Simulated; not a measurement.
# Changed inputs in constrained RPA: SrCrO3 (Pm-3m), part 2 of 2

What does U in SrCrO3 (Pm-3m) depend on besides the window?

Constrained RPA on LDA, plane waves, PAW.

So far. Step 5 (Changed: 2×2×2 mesh): On the Cr d shell, screening brings the on-site interaction from 17.8 eV down to U = 3.34 eV. Step 6 (Changed: accuracy low): On the Cr d shell, screening brings the on-site interaction from 16.6 eV down to U = 2.84 eV.

## (8) Changed: one k-point

Input file input.yaml:

```yaml
crystal:
  lattice:
    - [-3.893204, 0.0, 0.0]
    - [0.0, 0.0, -3.893204]
    - [0.0, -3.893204, 0.0]
  atoms:
    - { symbol: Sr, position: [0.5, 0.5, 0.5] }
    - { symbol: Cr, position: [0.0, 0.0, 0.0] }
    - { symbol: O, position: [0.5, 0.0, 0.0] }
    - { symbol: O, position: [0.0, 0.5, 0.0] }
    - { symbol: O, position: [0.0, 0.0, 0.5] }
kpoints:
  mp_grid: { grid: [6, 6, 6] }
hamiltonian:
  xc: lda
scf:
  occupations: { method: gaussian, width: 0.08 }
  n_extra_bands: 19
  max_iter: 150
  lower_state_search: "off"
output:
  crpa:
    kmesh: [1, 1, 1]
    target_bands: [v1, c4]
    projections: [{ species: Cr, l: d, shell: 3 }]
```

Command:

```bash
$ dft run input.yaml --threads 4 --pin off --max-ram 14745MiB --backend cpu --events-out ev --progress --plain --runs-dir out
```

Numbers of over 12 decimals in the logs are rounded to 6 here.

What it wrote:

```text
[...]
Crystal: 5 atoms, lattice volume = 59.009 Å³
Basis set: ecut = 420 eV, 1189 PW (Γ)
Bands: 40, of which v1, the nominal top of the filled ones, is band 21 counted from 1 (20 counted from 0)
Symmetry: 48 space group operations
[...]
k-points: 20 of 216
[...]
χ-basis size per q: N_G = 203..203
[...]
screened: U = 5.6945 eV, U' = 4.4494 eV, J = 0.6063 eV
      screened d-shell averages: U_bar = F0 = 4.6984 eV, J_bar = 0.8553 eV
      screened, to within: U = 1.1e-2 eV, U' = 1.1e-2 eV, J = 1.1e-3 eV
      screened d-shell averages, to within: U_bar = 9.0e-3 eV, J_bar = 1.5e-3 eV
      bare: V = 21.6926 eV, V' = 20.1594 eV, J = 0.7247 eV
      bare d-shell averages: V_bar = F0 = 20.4660 eV, J_bar = 1.0314 eV
[...]
[key lines of the parts left out:]
SCF converged after 7 iterations
Free energy (F): -8437.681227 eV
Fermi energy:    11.015431 eV
```

Run time: 2.2 s. Hardware: 4 threads of Arm Neoverse V1, shared host; peak memory 0.46 GiB; 7.1 s of CPU time.

The run ended normally, though the input holds a fault or crude settings.

The fault put into this input: one k-point. It printed U = 5.69 eV, which is no property of the model meant.

## (9) Changed: potentials

This step: constrained RPA on LDA, plane waves, norm-conserving pseudopotentials.

Edit input.yaml of step 8 so:

```diff
@@ -15,2 +15,3 @@
   xc: lda
+  pseudopotentials: { kind: nc }
 scf:
@@ -22,3 +23,3 @@
   crpa:
-    kmesh: [1, 1, 1]
+    kmesh: [6, 6, 6]
     target_bands: [v1, c4]
```

What it wrote:

```text
[...]
Crystal: 5 atoms, lattice volume = 59.009 Å³
Basis set: ecut = 1278.935154 eV, 6043 PW (Γ)
Bands: 40, of which v1, the nominal top of the filled ones, is band 21 counted from 1 (20 counted from 0)
Symmetry: 48 space group operations
[...]
k-points: 20 of 216
[...]
χ-basis size per q: N_G = 203..228
[...]
screened: U = 2.8947 eV, U' = 2.0837 eV, J = 0.3865 eV
      screened d-shell averages: U_bar = F0 = 2.2459 eV, J_bar = 0.5487 eV
      screened, to within: U = 5.7e-3 eV, U' = 5.7e-3 eV, J = 5.7e-4 eV
      screened d-shell averages, to within: U_bar = 4.7e-3 eV, J_bar = 8.3e-4 eV
      bare: V = 16.5882 eV, V' = 15.4293 eV, J = 0.5271 eV
      bare d-shell averages: V_bar = F0 = 15.6611 eV, J_bar = 0.7589 eV
[...]
[key lines of the parts left out:]
SCF converged after 9 iterations
Free energy (F): -4705.907418 eV
Fermi energy:    11.151813 eV
```

Run time: 25 min. Hardware: 4 threads; peak memory 2.1 GiB; 1.6 h of CPU time.

Numbers from this step:

```
U                                                 : 2.895 eV
U prime (inter-orbital)                           : 2.084 eV
J                                                 : 0.3865 eV
bare V                                            : 16.59 eV
bare J                                            : 0.5271 eV
stated bound on U                                 : 0.005631 eV
U over bare V                                     : 0.1745
electrons in the window                           : 2
head of the constrained inverse dielectric matrix : 0.1579
least eigenvalue of the projection's overlap      : 0.5331
target functions                                  : 5
bands in the sums                                 : 50
width of the target bands                         : 5.661 eV
weight of the projected orbitals in the window    : 0.6980
```

On the Cr d shell, screening brings the on-site interaction from 16.6 eV down to U = 2.89 eV.

## (10) Changed: potentials

This step: constrained RPA on LDA, plane waves, PAW.

Edit input.yaml of step 9 so:

```diff
@@ -15,3 +15,3 @@
   xc: lda
-  pseudopotentials: { kind: nc }
+  pseudopotentials: { kind: paw, source: dft }
 scf:
```

What it wrote:

```text
[...]
Crystal: 5 atoms, lattice volume = 59.009 Å³
Basis set: ecut = 930 eV, 3791 PW (Γ)
Bands: 40, of which v1, the nominal top of the filled ones, is band 21 counted from 1 (20 counted from 0)
Symmetry: 48 space group operations
[...]
k-points: 20 of 216
[...]
χ-basis size per q: N_G = 203..228
[...]
screened: U = 2.8565 eV, U' = 2.0467 eV, J = 0.3856 eV
      screened d-shell averages: U_bar = F0 = 2.2087 eV, J_bar = 0.5476 eV
      screened, to within: U = 8.8e-3 eV, U' = 8.8e-3 eV, J = 5.1e-4 eV
      screened d-shell averages, to within: U_bar = 7.8e-3 eV, J_bar = 7.5e-4 eV
      bare: V = 16.5917 eV, V' = 15.4330 eV, J = 0.5266 eV
      bare d-shell averages: V_bar = F0 = 15.6647 eV, J_bar = 0.7584 eV
[...]
[key lines of the parts left out:]
SCF converged after 10 iterations
Free energy (F): -8438.303730 eV
Fermi energy:    11.019128 eV
```

Wall time 15 min (4 threads); peak memory 1.6 GiB.

This step gave:

```yaml
u: 2.856 eV
u_prime_inter_orbital: 2.047 eV
j: 0.3856 eV
bare_v: 16.59 eV
bare_j: 0.5266 eV
stated_bound_on_u: 0.008743 eV
u_over_bare_v: 0.1722
electrons_in_the_window: 2
head_of_the_constrained_inverse_dielectric_matrix: 0.1550
least_eigenvalue_of_the_projection_s_overlap: 0.5263
target_functions: 5
bands_in_the_sums: 50
width_of_the_target_bands: 5.664 eV
weight_of_the_projected_orbitals_in_the_window: 0.6936
```

On the Cr d shell, screening brings the on-site interaction from 16.6 eV down to U = 2.86 eV.

## (11) Side by side

Times are wall times on 4 threads of Arm Neoverse V1, shared host, good to a factor of about two.

| run | bare V (eV) | U (eV) | J (eV) | bound on U (eV) | width (eV) | time |
| --- | --- | --- | --- | --- | --- | --- |
| target window | 16.59 | 2.857 | 0.387 | 0.0055 | 5.66 | 4.7 min |
| 4×4×4 mesh | 16.72 | 2.867 | 0.391 | 0.0054 | 5.66 | 50 s |
| 8×8×8 mesh | 16.57 | 2.848 | 0.386 | 0.0056 | 5.66 | 22 min |
| 2×2×2 mesh | 17.82 | 3.339 | 0.433 | 0.0052 | 5.66 | 8.2 s |
| accuracy low | 16.59 | 2.842 | 0.387 | 0.0700 | 5.66 | 2.2 min |
| potentials | 16.59 | 2.895 | 0.386 | 0.0056 | 5.66 | 25 min |
| potentials | 16.59 | 2.856 | 0.386 | 0.0087 | 5.66 | 15 min |

## (12) Outcome

```yaml
target_window: U 2.86 eV, J 0.39 eV
4x4x4_mesh: U 2.87 eV, J 0.39 eV
8x8x8_mesh: U 2.85 eV, J 0.39 eV
2x2x2_mesh: U 3.34 eV, J 0.43 eV
accuracy_low: U 2.84 eV, J 0.39 eV
potentials: U 2.89 eV, J 0.39 eV
potentials: U 2.86 eV, J 0.39 eV
```

**Reading.** 4×4×4 mesh moves U by +0.01 eV (within the solver's bounds, for the mean over orbitals) at 0.18 times the time. 8×8×8 mesh moves U by −0.01 eV (within the solver's bounds, for the mean over orbitals) at 4.7 times the time. 2×2×2 mesh moves U by +0.48 eV at 0.029 times the time. Accuracy low moves U by −0.01 eV (within the solver's bounds, for the mean over orbitals) at 0.47 times the time. Potentials moves U by +0.04 eV at 5.3 times the time. Potentials moves U by −0.001 eV (within the solver's bounds, for the mean over orbitals) at 3.2 times the time. The printed bound covers the solver alone, not the mesh. The parent state is non-magnetic and the interaction static (zero frequency); U depends on the window and the orbitals, so it belongs to this model alone.

[Paths, hosts, dates, memory and timing lines, banners, echoed tables and standing remarks are left out of the program output.]

[Logs are printed without paths, hosts, clocks, repeated set-up lines and the standing remarks that a program may print on its own settings, such as how far it seeks lower states.]

[Runs of the session that timed out or met a known fault of the program may be left out.]

[Hosts, paths, dates, database ids (printed as entryN), source tags and the programs' standing remarks are cut or masked in the printed files.]
